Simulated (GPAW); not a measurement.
**Near-edge structure at the Mg K edge of Sr2MgReO6 (I4/m)**

What does one-electron theory with a core hole give for the Mg K edge of Sr2MgReO6 (I4/m)?

Calculated with GPAW 26.7.0; X-ray absorption from dipole matrix elements to empty bands, plane-wave PAW LDA, without spin-orbit coupling.

### Step 1. Set-up

Symmetry: I4/m, No. 87, tetragonal system. Conventional cell: a = 5.621 Å, b = 5.621 Å, c = 8.036 Å, α = 90.00°, β = 90.00°, γ = 90.00°. Nearest to Re lie 6 O at 1.94 to 1.95 Å. Nearest to Sr lie 12 O at 2.65 to 3.01 Å. Mg has 6 O at 2.07 Å nearest. Nearest to O lie 1 Re at 1.94 Å and 1 Mg at 2.07 Å and 4 Sr at 2.65 to 3.01 Å. Nearest to O lie 1 Re at 1.95 Å and 1 Mg at 2.07 Å and 4 Sr at 2.81 Å. Farther neighbours and most contacts between anions are not listed.

### Step 2. The field without a hole

A plain self-consistent run shows whether there is a gap, which decides the set-up of the core-hole run.

scf.py

```python
import numpy as np
from ase import Atoms
from ase.parallel import parprint, paropen
from gpaw import GPAW, PW, FermiDirac, Mixer, MixerDif, setup_paths
from gpaw.test import gen
setup_paths.insert(0, '.')
gen('Mg', name='nch1s', xcname='LDA', corehole=(1, 0, 0), write_xml=True)
from gpaw.mpi import world
world.barrier()

atoms = Atoms('ReSr2MgO6',
    cell=[[-2.810321, 2.810321, 4.018096],
     [2.810321, -2.810321, 4.018096],
     [2.810321, 2.810321, -4.018096]],
    scaled_positions=[[0, 0, 0],
     [0.75, 0.25, 0.5],
     [0.25, 0.75, 0.5],
     [0.5, 0.5, 0],
     [0.2090435, 0.7261565, 0.9352],
     [0.7909565, 0.2738435, 0.0648],
     [0.2738435, 0.2090435, 0.482887],
     [0.7261565, 0.7909565, 0.517113],
     [0.757556, 0.757556, 0],
     [0.242444, 0.242444, 0]],
    pbc=True)
atoms.calc = calc = GPAW(legacy_gpaw=True, mode=PW(500), xc='LDA', setups={3: 'nch1s'},
    kpts={'size': (6, 6, 6), 'gamma': True}, occupations=FermiDirac(0.05),
    charge=0, mixer=Mixer(0.1, 5, 50), maxiter=150,
    convergence={'density': 0.0001}, txt='scf.txt')
energy = atoms.get_potential_energy() + calc.get_reference_energy()
ef = calc.get_fermi_level()
out = dict(energy=energy, fermi=ef, forces=atoms.get_forces().tolist())
parprint(f'all-electron energy {energy:.4f} eV, Fermi level {ef:.4f} eV')
ev = np.array([[calc.get_eigenvalues(k, s) for k in range(len(calc.get_ibz_k_points()))] for s in range(calc.get_number_of_spins())])
out['homo'], out['lumo'], out['counts'] = ev[ev < ef].max(), ev[ev > ef].min(), sorted(set((ev < ef).sum((0, 2)).tolist()))
out['filled'] = (ev[:, 0] < ef).sum(1).tolist()
import json
with paropen('out.json', 'w') as f:
    json.dump(out, f)
```

Command:

```
$ OMP_NUM_THREADS=1 mpirun -n 4 gpaw python scf.py
```

Numbers of over 12 decimals in the logs are rounded to 6 here.

Output:

```text
Input parameters:
  convergence: {density: 0.0001}
  kpts: {gamma: True,
         size: (6, 6, 6)}
  maxiter: 150
  mixer: {backend: pulay,
          beta: 0.1,
          method: separate,
          nmaxold: 5,
          weight: 50}
  mode: {ecut: 500.0,
         name: pw}
  occupations: {fixmagmom: False,
                name: fermi-dirac,
                width: 0.05}
  setups: {3: nch1s}

Initialize ...

[... PAW data sets ...]

Reference energy: -643814.579073  # eV

Spin-paired calculation

[... convergence settings ...]
Symmetries present (total): 8
  [... symmetry matrices ...]

216 k-points: 6 x 6 x 6 Monkhorst-Pack grid + [1/12,1/12,1/12]
36 k-points in the irreducible part of the Brillouin zone
       k-points in crystal coordinates                weights
   0:     0.00000000    0.00000000    0.00000000          1/216
   1:     0.16666667   -0.16666667    0.00000000          4/216
   2:     0.16666667   -0.16666667    0.16666667          4/216
   3:     0.16666667    0.00000000    0.00000000          8/216
   4:     0.16666667    0.16666667   -0.16666667          2/216
   5:     0.33333333   -0.33333333   -0.16666667          4/216
   6:     0.33333333   -0.33333333    0.00000000          4/216
   7:     0.33333333   -0.33333333    0.16666667          4/216
   8:     0.33333333   -0.33333333    0.33333333          4/216
   9:     0.33333333   -0.16666667   -0.16666667          8/216
          ...
  35:     0.50000000    0.50000000    0.50000000          1/216

Wave functions: Plane wave expansion
  Cutoff energy: 500.000 eV
  Number of coefficients (min, max): 3206, 3258
  Pulay-stress correction: 0.000000 eV/Ang^3 (de/decut=0.000000)
  Using FFTW library
  Wavefunction extrapolation:
    Improved wavefunction reuse through dual PAW basis

Occupation numbers: Fermi-Dirac:
  width: 0.0500  # eV

Eigensolver
   Davidson(niter=2)

Densities:
  Coarse grid: 30*30*30 grid
  Fine grid: 60*60*60 grid
  Total Charge: 0.000000

Density mixing:
  Method: separate
  Backend: pulay
  Linear mixing parameter: 0.1
  old densities: 5
  Width of damping distribution: 1.1
  Damping of long wavelength oscillations: 50

[... Hamiltonian set-up ...]
Number of atoms: 10
Number of atomic orbitals: 54
Number of bands in calculation: 52
Number of valence electrons: 79
Bands to converge: occupied

... initialized

Initializing position-dependent things.

Density initialized from atomic densities
Creating initial wave functions:
  52 bands from LCAO basis set

          O

        O      O
          MgSr

          O      Sr

          Re  O      O

Atomic positions and initial magnetic moments

Positions:
   0 Re     0.000000    0.000000    0.000000    ( 0.0000,  0.0000,  0.0000)
   1 Sr     0.000000    2.810321    2.009048    ( 0.0000,  0.0000,  0.0000)
   2 Sr     2.810321    0.000000    2.009048    ( 0.0000,  0.0000,  0.0000)
   3 Mg     0.000000    0.000000    4.018096    ( 0.0000,  0.0000,  0.0000)
   4 O      4.081466    1.174959   -0.000000    ( 0.0000,  0.0000,  0.0000)
   5 O     -1.271145    1.635362    4.018096    ( 0.0000,  0.0000,  0.0000)
   6 O      1.174959    1.539176    0.000000    ( 0.0000,  0.0000,  0.0000)
   7 O      1.635362    1.271145    4.018096    ( 0.0000,  0.0000,  0.0000)
   8 O      0.000000   -0.000000    6.087865    ( 0.0000,  0.0000,  0.0000)
   9 O     -0.000000    0.000000    1.948327    ( 0.0000,  0.0000,  0.0000)

Unit cell:
           periodic     x           y           z      points  spacing
  1. axis:    yes   -2.810321    2.810321    4.018096    30     0.1535
  2. axis:    yes    2.810321   -2.810321    4.018096    30     0.1535
  3. axis:    yes    2.810321    2.810321   -4.018096    30     0.1325

  Lengths:   5.651628   5.651628   5.651628
  Angles:  120.362405 120.362405  89.373434

Effective grid spacing dv^(1/3) = 0.1675

iter:   1   -86.699573
iter:   2   -81.396684   -0.68  -0.98
iter:   3   -78.265448   -0.70  -1.12
iter:   4   -78.153633   -1.81  -1.44
iter:   5   -78.337624   -1.43  -1.49
iter:   6   -78.258348   -1.52  -1.86
iter:   7   -78.058116   -1.86  -1.87
iter:   8   -77.991612   -3.34  -2.07
iter:   9   -77.985300   -2.62  -2.40
iter:  10   -77.977861c  -3.56  -2.58
iter:  11   -77.977678c  -5.10  -3.29
iter:  12   -77.977733c  -5.09  -3.54
iter:  13   -77.977730c  -4.66  -3.53
iter:  14   -77.977654c  -5.60  -3.51
iter:  15   -77.977655c  -6.70  -4.01c
iter:  16   -77.977658c  -6.30  -4.04c
iter:  17   -77.977658c  -7.19  -4.35c
iter:  18   -77.977656c  -7.52c -4.59c

Converged after 18 iterations.

Dipole moment: (-0.000000, 0.000000, 0.000000) |e|*Ang

Energy contributions relative to reference atoms: (reference = -643814.579073)

Kinetic:        +14.346190
Potential:      -16.760453
External:        +0.000000
XC:             -74.920562
Entropy (-ST):   -0.045133
Local:           -0.620265
SIC:             +0.000000
--------------------------
Free energy:    -78.000223
Extrapolated:   -77.977656

Showing only first 2 kpts
 Kpt  Band  Eigenvalues  Occupancy
  0    37      5.22803    2.00000
  0    38      5.22803    2.00000
  0    39      7.38260    1.86265
  0    40      7.38260    1.86263

  1    37      5.00120    2.00000
  1    38      5.24027    2.00000
  1    39      7.31862    1.95980
  1    40      7.65313    0.11427

Fermi level: 7.51296

No gap
No difference between direct/indirect transitions

Forces in eV/Ang:
  0 Re    0.00000    0.00000   -0.00000
  1 Sr    0.00000    0.00000    0.00000
  2 Sr    0.00000    0.00000    0.00000
  3 Mg    0.00000   -0.00000    0.00000
  4 O     0.76229   -0.62688   -0.00000
  5 O    -0.76229    0.62688    0.00000
  6 O    -0.62688   -0.76229    0.00000
  7 O     0.62688    0.76229    0.00000
  8 O     0.00000    0.00000    1.04429
  9 O     0.00000    0.00000   -1.04429
Scalar-relativistic atomic LDA calculation for Mg (Magnesium, Z=12)
Core hole in 1s state (1s occupation: 2.0)
450 radial gridpoints.
|------------------------------------------------|
|------------------------------------------------|
[... the atom generator's iteration count ...]

Energy contributions:
-------------------------
Kinetic:     +199.421891
XC:           -15.478236
Potential:   -383.390681
-------------------------
Total:       -199.447026

state      eigenvalue         ekin         rmax
-----------------------------------------------
1s^2.0 :   -46.058148    66.987568        0.085
2s^2.0 :    -2.913890     8.631240        0.548
2p^6.0 :    -1.717103     7.802539        0.477
3s^2.0 :    -0.175717     0.684522        2.514
3p^0.0 :    -0.050476     0.349037        3.500
-----------------------------------------------
(units: Bohr and Hartree)

Generating PAW setup
Kinetic energy of the core from tauc = 134.219440
Cutoffs:
rc(s)=2.060
rc(p)=2.050
rc(d)=1.960
rc(vbar)=2.000
rc(comp)=1.950
rc(nct)=2.060

Kinetic energy of the core states: 133.975135
Charge: 0.0
Core electrons: 2.0
Valence electrons: 10.0
Pseudo-core charge: 0.000000
Shape function alpha=2.630
Pseudo-electron charge 2.915379
state    eigenvalue         norm
--------------------------------
2s(2) :    -2.913890     0.147237
3s(2) :    -0.175717     1.006311
2p(6) :    -1.717103     0.101380
3p(0) :    -0.050476     0.993759
*d    :     0.000000
--------------------------------

Diagonalizing with gridspacing h=0.050

state   all-electron     PAW
-------------------------------
2s:      -2.913890    -2.914469
2p:      -1.717103    -1.717995
*d:                    0.032132
*f:                    0.068122
-------------------------------
all-electron energy -643892.5567 eV, Fermi level 7.5130 eV
```

Elapsed: 47 s, on 4 MPI ranks of Arm Neoverse V2, shared host; peak memory 0.27 GiB; 3.1 min of CPU time.

The mesh shows no gap, so the system is treated as a metal and the core electron is put at the Fermi level (neutral cell).

### Step 3. Reference energy of the cell

The photon energy needs a difference of total energies, so the cell and mesh of the coming hole run are first run without a hole.

This run holds the same structure in another cell (a 5.652 → 5.621 Å, b 5.652 → 5.621 Å, α 120.4 → 119.8°, β 120.4 → 60.2°, γ 89.4 → 90.0°).

Edit scf.py of step 2 so:

```diff
@@ -11,18 +11,18 @@
 atoms = Atoms('ReSr2MgO6',
-    cell=[[-2.810321, 2.810321, 4.018096],
-     [2.810321, -2.810321, 4.018096],
-     [2.810321, 2.810321, -4.018096]],
+    cell=[[0, -5.620642, 0],
+     [-5.620642, 0, 0],
+     [2.810321, -2.810321, -4.018096]],
     scaled_positions=[[0, 0, 0],
-     [0.75, 0.25, 0.5],
-     [0.25, 0.75, 0.5],
+     [0.75, 0.75, 0.5],
+     [0.25, 0.25, 0.5],
      [0.5, 0.5, 0],
-     [0.2090435, 0.7261565, 0.9352],
-     [0.7909565, 0.2738435, 0.0648],
-     [0.2738435, 0.2090435, 0.482887],
-     [0.7261565, 0.7909565, 0.517113],
-     [0.757556, 0.757556, 0],
-     [0.242444, 0.242444, 0]],
+     [0.7909565, 0.2738435, 0],
+     [0.2090435, 0.7261565, 0],
+     [0.7261565, 0.7909565, 0],
+     [0.2738435, 0.2090435, 0],
+     [0.757556, 0.242444, 0.484888],
+     [0.242444, 0.757556, 0.515112]],
     pbc=True)
 atoms.calc = calc = GPAW(legacy_gpaw=True, mode=PW(500), xc='LDA', setups={3: 'nch1s'},
-    kpts={'size': (6, 6, 6), 'gamma': True}, occupations=FermiDirac(0.05),
+    kpts={'size': (6, 6, 6), 'gamma': True}, occupations=FermiDirac(0.1),
     charge=0, mixer=Mixer(0.1, 5, 50), maxiter=150,
```

Output:

```text
Input parameters:
  convergence: {density: 0.0001}
  kpts: {gamma: True,
         size: (6, 6, 6)}
  maxiter: 150
  mixer: {backend: pulay,
          beta: 0.1,
          method: separate,
          nmaxold: 5,
          weight: 50}
  mode: {ecut: 500.0,
         name: pw}
  occupations: {fixmagmom: False,
                name: fermi-dirac,
                width: 0.1}
  setups: {3: nch1s}

Initialize ...

[...]
2s(2) :    -2.913890     0.147237
3s(2) :    -0.175717     1.006311
2p(6) :    -1.717103     0.101380
3p(0) :    -0.050476     0.993759
*d    :     0.000000
--------------------------------

Diagonalizing with gridspacing h=0.050

state   all-electron     PAW
-------------------------------
2s:      -2.913890    -2.914469
2p:      -1.717103    -1.717995
*d:                    0.032132
*f:                    0.068122
-------------------------------
all-electron energy -643892.5643 eV, Fermi level 7.4812 eV
[key lines of the parts left out:]
Converged after 18 iterations.
Dipole moment: (-0.000000, 0.000000, -0.000000) |e|*Ang
Free energy:    -78.062331
Fermi level: 7.48115
```

The job ended after 45 s (4 MPI ranks; peak memory 0.27 GiB).

Reference energy: -643892.564 eV with the cores included.

(Continued in part 2 of 2.)

[Banner, clock and machine lines of the logs are left out without a mark of their own.]

[Logs are printed without paths, hosts, clocks, repeated set-up lines and the standing remarks that a program may print on its own settings, such as how far it seeks lower states.]

[Hosts, paths, dates, database ids (printed as entryN), source tags and the programs' standing remarks are cut or masked in the printed files.]

[Lists of maxima count a maximum above −3 eV only where it reaches 4 % of the highest in the window and stands out from its surroundings by 2 % of it (1.5 % where it reaches 55 %); shoulders and weaker maxima are passed over, and of the rest the first, up to two pre-edge ones and the few strongest are named.]
